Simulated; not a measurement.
# Calculated records

## How CaS (Oldhamite, Fm-3m) expands on warming

It takes space group Fm-3m (No. 225, cubic). Conventional cell: a = 5.564 Å, b = 5.564 Å, c = 5.564 Å, α = 90.00°, β = 90.00°, γ = 90.00°. Nearest to Ca lie 6 S at 2.78 Å. Nearest to S lie 6 Ca at 2.78 Å. Farther neighbours and most contacts between anions are not listed.

* method: DFT LDA, scalar-relativistic, plane waves, PAW
* program: unnamed code
* settings of one run: cutoff 487.2 eV, 12×12×12 k-mesh, fixed occupations, highest temperature 800 K, menu sort converge, 4×4×4 q-mesh
* cost: 7 runs, 21 min in all on 4 threads of Intel Xeon Platinum 8488C (Sapphire Rapids), shared host (the runs of this entry)
* notes: The database entry behind the starting cell differs from later determinations by our own check (0.1 to 0.3 % short, probably kX units). The program’s warnings: thermal expansion settings.
* settings of these figures: LDA, 487.2 eV, k 12×12×12, q 4×4×4
* volume expansion coefficient at 298 K: 39.85 1e-6/K
* C_P at 298 K: 23.31 J/mol-atom/K
* entropy at 298 K: 27.60 J/mol-atom/K
* isothermal bulk modulus at 298 K: 63.57 GPa
* Grüneisen parameter at 298 K: 1.453
* volume at 298 K: 21.83 Å³/atom
* principal linear expansion coefficients at 298 K: 13.28, 13.28, 13.28 1e-6/K

Near room temperature CaS (Oldhamite) expands by 39.8 × 10⁻⁶/K in volume by LDA, with C_P = 23.3 J/(mol K) per mole of atoms and B_T = 63.6 GPa. C_P at room temperature is 93 % of the classical 3R an atom.

[Hosts, paths, dates, database ids (printed as entryN), source tags and the programs' standing remarks are cut or masked in the printed files.]

[A step with changed settings may run another functional than the one named; its input shows which.]
